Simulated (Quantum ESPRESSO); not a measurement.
# Simulated XPS, UPS and emission spectra of RbNO3, part 15 of 16

What would valence photoemission of RbNO3 look like, and what sets its shape?

Quantum ESPRESSO 7.5; DFT, PBEsol, plane waves, ultrasoft GBRV pseudopotentials, scalar-relativistic (the session's first sound run).

So far. Step 13 (With LDA: bands): At this level the gap is 2.93 eV on the path. Step 15 (Other settings: self-consistent run): Against step 2 (now other mixing and other solver), the free energy stays within 0.05 meV an atom and the gap on the k-mesh stays at 3.02 eV. The two runs end at the same energy.

## (16) Other settings: levels for the DOS

Level of this step: DFT, PBEsol, plane waves, ultrasoft GBRV pseudopotentials, scalar-relativistic; changed: mixing_beta = 0.2, mixing_mode = "TF", diagonalization = "cg" (Quantum ESPRESSO).

The levels for the density of states are solved on the fixed potential, without another SCF cycle.

nscf.in

```
&control
  calculation = 'nscf'
  prefix = 'pes'
  outdir = './tmp'
  pseudo_dir = './pp'
  verbosity = 'high'
/
&system
  ibrav = 0
  nat = 5
  ntyp = 3
  ecutwfc = 40.0
  ecutrho = 200.0
  occupations = 'smearing'
  nbnd = 30
  smearing = 'fd'
  degauss = 0.00147
/
&electrons
  conv_thr = 3e-08
  mixing_beta = 0.2
  electron_maxstep = 120
  mixing_mode = 'TF'
  diagonalization = 'cg'
  diago_full_acc = .true.
  mixing_ndim = 12
/
ATOMIC_SPECIES
Rb 85.4678 rb_pbesol_v1.uspp.F.UPF
O 15.9990 o_pbesol_v1.2.uspp.F.UPF
N 14.0070 n_pbesol_v1.2.uspp.F.UPF
CELL_PARAMETERS angstrom
 2.819723648 1.627968207 3.460266345
 -2.819723648 1.627968207 3.460266345
 0.000000000 -3.255936414 3.460266345
ATOMIC_POSITIONS crystal
Rb 0.505086000 0.505086000 0.505086000
O 0.095100000 0.095100000 0.705558000
O 0.705558000 0.095100000 0.095100000
O 0.095100000 0.705558000 0.095100000
N 0.966257000 0.966257000 0.966257000
K_POINTS automatic
10 10 10 0 0 0
```

Run with:

```sh
OMP_NUM_THREADS=1 mpirun -n 4 pw.x -nk 4 -in nscf.in > nscf.out
```

Output:

```text
[banner, memory and clock lines left out]
Program PWSCF v.7.5 starts

          URL

     Atomic positions and unit cell read from directory:
     ./tmp/pes.save/

     Message from routine setup:
     using ibrav=0 with symmetry is DISCOURAGED, use correct ibrav instead

     G-vector sticks info

     bravais-lattice index     =            0
     lattice parameter (alat)  =       8.9786  a.u.
     unit-cell volume          =     643.1464 (a.u.)^3
     number of atoms/cell      =            5
     number of atomic types    =            3
     number of electrons       =        32.00
     number of Kohn-Sham states=           30
     kinetic-energy cutoff     =      40.0000  Ry
     charge density cutoff     =     200.0000  Ry
     Exchange-correlation= SLA  PW   PSX  PSC
                           (   1   4  10   8   0   0   0)

     celldm(1)=   8.978599  celldm(2)=   0.000000  celldm(3)=   0.000000
     celldm(4)=   0.000000  celldm(5)=   0.000000  celldm(6)=   0.000000

     crystal axes: (cart. coord. in units of alat)
               a(1) = (   0.593467   0.342639   0.728282 )
               a(2) = (  -0.593467   0.342639   0.728282 )
               a(3) = (   0.000000  -0.685277   0.728282 )

     reciprocal axes: (cart. coord. in units 2 pi/alat)
               b(1) = (  0.842506  0.486421  0.457698 )
               b(2) = ( -0.842506  0.486421  0.457698 )
               b(3) = (  0.000000 -0.972842  0.457698 )

     PseudoPot. # 1 for Rb read from file:
     ./pp/rb_pbesol_v1.uspp.F.UPF
     Pseudo is Ultrasoft + core correction, Zval =  9.0
     Generated by new atomic code, or converted to UPF format
     Using radial grid of  881 points,  6 beta functions with:
                l(1) =   0
                l(2) =   0
                l(3) =   1
                l(4) =   1
                l(5) =   2
                l(6) =   2
     Q(r) pseudized with  8 coefficients,  rinner =    1.900   1.900   1.900
                                                       1.900   1.900

     PseudoPot. # 2 for O  read from file:
     ./pp/o_pbesol_v1.2.uspp.F.UPF
     Pseudo is Ultrasoft + core correction, Zval =  6.0
     Generated by new atomic code, or converted to UPF format
     Using radial grid of  737 points,  5 beta functions with:
                l(1) =   0
                l(2) =   0
                l(3) =   1
                l(4) =   1
                l(5) =   2
     Q(r) pseudized with  8 coefficients,  rinner =    0.900   0.900   0.900
                                                       0.900   0.900

     PseudoPot. # 3 for N  read from file:
     ./pp/n_pbesol_v1.2.uspp.F.UPF
     Pseudo is Ultrasoft + core correction, Zval =  5.0
     Generated by new atomic code, or converted to UPF format
     Using radial grid of  729 points,  4 beta functions with:
                l(1) =   0
                l(2) =   0
                l(3) =   1
                l(4) =   1
     Q(r) pseudized with  8 coefficients,  rinner =    0.900   0.900   0.900

     atomic species   valence    mass     pseudopotential
     Rb                9.00    85.46780     Rb( 1.00)
     O                 6.00    15.99900     O ( 1.00)
     N                 5.00    14.00700     N ( 1.00)

      6 Sym. Ops. (no inversion) found

                                    s                        frac. trans.

      isym =  1     identity

 cryst.   s( 1) = (     1          0          0      )
                  (     0          1          0      )
                  (     0          0          1      )

 cart.    s( 1) = (  1.0000000 -0.0000000  0.0000000 )
                  (  0.0000000  1.0000000  0.0000000 )
                  (  0.0000000  0.0000000  1.0000000 )

      isym =  2     120 deg rotation - cryst. axis [0,0,1]

 cryst.   s( 2) = (     0          1          0      )
                  (     0          0          1      )
                  (     1          0          0      )

 cart.    s( 2) = ( -0.5000000 -0.8660254  0.0000000 )
                  (  0.8660254 -0.5000000  0.0000000 )
                  (  0.0000000 -0.0000000  1.0000000 )

      isym =  3     120 deg rotation - cryst. axis [0,0,-1]

 cryst.   s( 3) = (     0          0          1      )
                  (     1          0          0      )
                  (     0          1          0      )

 cart.    s( 3) = ( -0.5000000  0.8660254 -0.0000000 )
                  ( -0.8660254 -0.5000000  0.0000000 )
                  ( -0.0000000  0.0000000  1.0000000 )

      isym =  4     inv. 180 deg rotation - cart. axis [1,0,0]

 cryst.   s( 4) = (     0          1          0      )
                  (     1          0          0      )
                  (     0          0          1      )

 cart.    s( 4) = ( -1.0000000 -0.0000000  0.0000000 )
                  ( -0.0000000  1.0000000  0.0000000 )
                  ( -0.0000000  0.0000000  1.0000000 )

      isym =  5     inv. 180 deg rotation - cryst. axis [0,1,0]

 cryst.   s( 5) = (     1          0          0      )
                  (     0          0          1      )
                  (     0          1          0      )

 cart.    s( 5) = (  0.5000000  0.8660254 -0.0000000 )
                  (  0.8660254 -0.5000000  0.0000000 )
                  (  0.0000000  0.0000000  1.0000000 )

      isym =  6     inv. 180 deg rotation - cryst. axis [1,1,0]

 cryst.   s( 6) = (     0          0          1      )
                  (     0          1          0      )
                  (     1          0          0      )

 cart.    s( 6) = (  0.5000000 -0.8660254  0.0000000 )
                  ( -0.8660254 -0.5000000  0.0000000 )
                  ( -0.0000000 -0.0000000  1.0000000 )

   Cartesian axes

     site n.     atom                  positions (alat units)
         1        Rb     tau(   1) = (   0.0000000  -0.0000000   1.1035358  )
         2        O      tau(   2) = (   0.0000000  -0.4183329   0.6523648  )
         3        O      tau(   3) = (   0.3622869   0.2091664   0.6523648  )
         4        O      tau(   4) = (  -0.3622869   0.2091664   0.6523648  )
         5        N      tau(   5) = (   0.0000000  -0.0000000   2.1111240  )

   Crystallographic axes

     site n.     atom                  positions (cryst. coord.)
         1        Rb     tau(   1) = (  0.5050860  0.5050860  0.5050860  )
         2        O      tau(   2) = (  0.0951000  0.0951000  0.7055580  )
         3        O      tau(   3) = (  0.7055580  0.0951000  0.0951000  )
         4        O      tau(   4) = (  0.0951000  0.7055580  0.0951000  )
         5        N      tau(   5) = (  0.9662570  0.9662570  0.9662570  )

     number of k points=   116  Fermi-Dirac smearing, width (Ry)=  0.0015
[...]
k =-0.0000-0.1946 0.2288 (  2747 PWs)   bands (ev):

[...]
k =-0.0000-0.2919 0.2746 (  2743 PWs)   bands (ev):

[...]
k =-0.0000 0.5837-0.1373 (  2751 PWs)   bands (ev):

[...]
k =-0.0000 0.4864-0.0915 (  2753 PWs)   bands (ev):

[...]
k =-0.0000 0.3891-0.0458 (  2742 PWs)   bands (ev):

[...]
k =-0.0000 0.2919 0.0000 (  2748 PWs)   bands (ev):

[...]
k =-0.0000 0.1946 0.0458 (  2737 PWs)   bands (ev):

[...]
k =-0.0843-0.0486 0.2288 (  2747 PWs)   bands (ev):

[...]
k =-0.0843-0.1459 0.2746 (  2739 PWs)   bands (ev):

[...]
k =-0.0843-0.2432 0.3204 (  2738 PWs)   bands (ev):

[...]
k =-0.0843 0.6323-0.0915 (  2748 PWs)   bands (ev):

[...]
k =-0.0843 0.5351-0.0458 (  2748 PWs)   bands (ev):

[...]
k =-0.0843 0.4378-0.0000 (  2746 PWs)   bands (ev):

[...]
k =-0.0843 0.3405 0.0458 (  2747 PWs)   bands (ev):

[...]
k =-0.0843 0.2432 0.0915 (  2733 PWs)   bands (ev):

[...]
k =-0.1685-0.0973 0.3204 (  2739 PWs)   bands (ev):

[...]
k =-0.1685-0.1946 0.3662 (  2740 PWs)   bands (ev):

[...]
k =-0.1685 0.6810-0.0458 (  2745 PWs)   bands (ev):

[...]
k =-0.1685 0.5837-0.0000 (  2755 PWs)   bands (ev):

[...]
k =-0.1685 0.4864 0.0458 (  2754 PWs)   bands (ev):

[...]
k =-0.1685 0.3891 0.0915 (  2745 PWs)   bands (ev):

[...]
k =-0.1685 0.2919 0.1373 (  2735 PWs)   bands (ev):

[...]
k =-0.2528-0.1459 0.4119 (  2748 PWs)   bands (ev):

[...]
k =-0.2528 0.7296 0.0000 (  2740 PWs)   bands (ev):

[...]
k =-0.2528 0.6323 0.0458 (  2748 PWs)   bands (ev):

[...]
k =-0.2528 0.5351 0.0915 (  2735 PWs)   bands (ev):

[...]
k =-0.2528 0.4378 0.1373 (  2755 PWs)   bands (ev):

[...]
k =-0.2528 0.3405 0.1831 (  2749 PWs)   bands (ev):

[...]
k = 0.5055 0.2919-0.4119 (  2743 PWs)   bands (ev):

[...]
k = 0.5055 0.1946-0.3662 (  2749 PWs)   bands (ev):

[...]
k = 0.5055 0.0973-0.3204 (  2749 PWs)   bands (ev):

[...]
k = 0.5055-0.0000-0.2746 (  2753 PWs)   bands (ev):

[...]
k = 0.5055-0.0973-0.2288 (  2752 PWs)   bands (ev):

[...]
k = 0.4213 0.2432-0.3204 (  2753 PWs)   bands (ev):

[...]
k = 0.4213 0.1459-0.2746 (  2746 PWs)   bands (ev):

[...]
k = 0.4213 0.0486-0.2288 (  2738 PWs)   bands (ev):

[...]
k = 0.3370 0.1946-0.2288 (  2740 PWs)   bands (ev):

[...]
k = 0.3370 0.0973-0.1831 (  2736 PWs)   bands (ev):

[...]
k = 0.2528 0.1459-0.1373 (  2740 PWs)   bands (ev):

[...]
k =-0.0000 0.0000 0.2746 (  2764 PWs)   bands (ev):

[...]
k =-0.0000-0.0973 0.3204 (  2751 PWs)   bands (ev):

[...]
k =-0.0000-0.1946 0.3662 (  2738 PWs)   bands (ev):

[...]
k =-0.0000 0.6810-0.0458 (  2748 PWs)   bands (ev):

[...]
k =-0.0000 0.5837-0.0000 (  2746 PWs)   bands (ev):

[...]
k =-0.0843-0.0486 0.3662 (  2764 PWs)   bands (ev):

[...]
k =-0.0843-0.1459 0.4119 (  2744 PWs)   bands (ev):

[...]
k =-0.0843 0.7296-0.0000 (  2753 PWs)   bands (ev):

[...]
k =-0.1685-0.0973 0.4577 (  2757 PWs)   bands (ev):

[...]
k = 0.5898 0.3405-0.3662 (  2755 PWs)   bands (ev):

[...]
k = 0.5898 0.2432-0.3204 (  2757 PWs)   bands (ev):

[...]
k = 0.5898 0.1459-0.2746 (  2754 PWs)   bands (ev):

[...]
k = 0.5898 0.0486-0.2288 (  2754 PWs)   bands (ev):

[...]
k = 0.5055 0.2919-0.2746 (  2752 PWs)   bands (ev):

[...]
k = 0.5055 0.1946-0.2288 (  2765 PWs)   bands (ev):

[...]
k = 0.4213 0.2432-0.1831 (  2751 PWs)   bands (ev):

[...]
k =-0.0000-0.0973 0.4577 (  2761 PWs)   bands (ev):

[...]
k =-0.0000 0.6810 0.0915 (  2765 PWs)   bands (ev):

[...]
k =-0.0000 0.5837 0.1373 (  2761 PWs)   bands (ev):

[...]
k =-0.0843-0.0486 0.5035 (  2771 PWs)   bands (ev):

[...]
k =-0.0843 0.8269 0.0915 (  2768 PWs)   bands (ev):

[...]
k =-0.0843 0.7296 0.1373 (  2767 PWs)   bands (ev):

[...]
k =-0.0843 0.6323 0.1831 (  2762 PWs)   bands (ev):

[...]
k = 0.6740 0.3891-0.3204 (  2766 PWs)   bands (ev):

[...]
k = 0.6740 0.2919-0.2746 (  2760 PWs)   bands (ev):

[...]
k = 0.6740 0.1946-0.2288 (  2762 PWs)   bands (ev):

[...]
occupation numbers
[...]
k = 0.5898 0.3405-0.2288 (  2746 PWs)   bands (ev):

[...]
occupation numbers
[...]
k =-0.0000 0.0000 0.5492 (  2779 PWs)   bands (ev):

[...]
occupation numbers
[...]
k =-0.0000 0.8756 0.1373 (  2766 PWs)   bands (ev):

[...]
occupation numbers
[...]
k =-0.0000 0.7783 0.1831 (  2760 PWs)   bands (ev):

[...]
12.8190  13.1479  13.4189  14.1066  15.0623  15.3189

     occupation numbers
[...]
0.0000   0.0000   0.0000   0.0000   0.0000   0.0000

          k = 0.7583 0.4378-0.2746 (  2754 PWs)   bands (ev):

[...]
12.5977  12.6513  13.1487  14.0820  15.4601  15.5315

     occupation numbers
[...]
0.0000   0.0000   0.0000   0.0000   0.0000   0.0000

          k = 0.7583 0.3405-0.2288 (  2764 PWs)   bands (ev):

[...]
12.5681  12.9620  13.3852  14.0128  15.2621  15.2998

     occupation numbers
[...]
1.0000   1.0000   1.0000   1.0000   1.0000   1.0000   1.0000   1.0000
     0.0000   0.0000   0.0000   0.0000   0.0000   0.0000   0.0000   0.0000
     0.0000   0.0000   0.0000   0.0000   0.0000   0.0000

          k = 0.0000 0.0000-0.6865 (  2744 PWs)   bands (ev):

   -23.9075 -23.0080 -18.4026 -18.4026  -8.4009  -7.3301  -7.3301  -6.7258
    -6.2349  -5.3924  -5.3924  -0.5358  -0.5358  -0.1237  -0.1237   1.4926
     4.5160   8.4214   9.5886  10.4927  10.4927  10.8724  12.3698  12.3698
    12.5547  12.5909  12.5909  14.0681  15.7140  15.7140

     occupation numbers
     1.0000   1.0000   1.0000   1.0000   1.0000   1.0000   1.0000   1.0000
     1.0000   1.0000   1.0000   1.0000   1.0000   1.0000   1.0000   1.0000
     0.0000   0.0000   0.0000   0.0000   0.0000   0.0000   0.0000   0.0000
     0.0000   0.0000   0.0000   0.0000   0.0000   0.0000

     the Fermi energy is     3.9964 ev
     (compare with:     3.8912 eV, computed in scf)

     XML data file, pseudopotentials, collected wavefunctions

                                        0.00s GPU  (   26963 calls)
```

Run time: 60 s. Hardware: 4 MPI ranks of Arm Neoverse V1, shared host.

Numbers from this step:

```yaml
fermi_energy: 3.996 eV
```

(Part 15 of 16 ends here.)

[Logs are printed without paths, hosts, clocks, repeated set-up lines and the standing remarks that a program may print on its own settings, such as how far it seeks lower states.]

[Hosts, paths, dates, database ids (printed as entryN), source tags and the programs' standing remarks are cut or masked in the printed files.]

[Maps of the electrostatic potential energy from the unnamed code leave out the sawtooth potential of an applied field or a dipole correction, so their vacuum need not be flat; work functions include it.]

[Peak lists hold at most the 14 tallest peaks of each spectrum; further lines can be left out.]
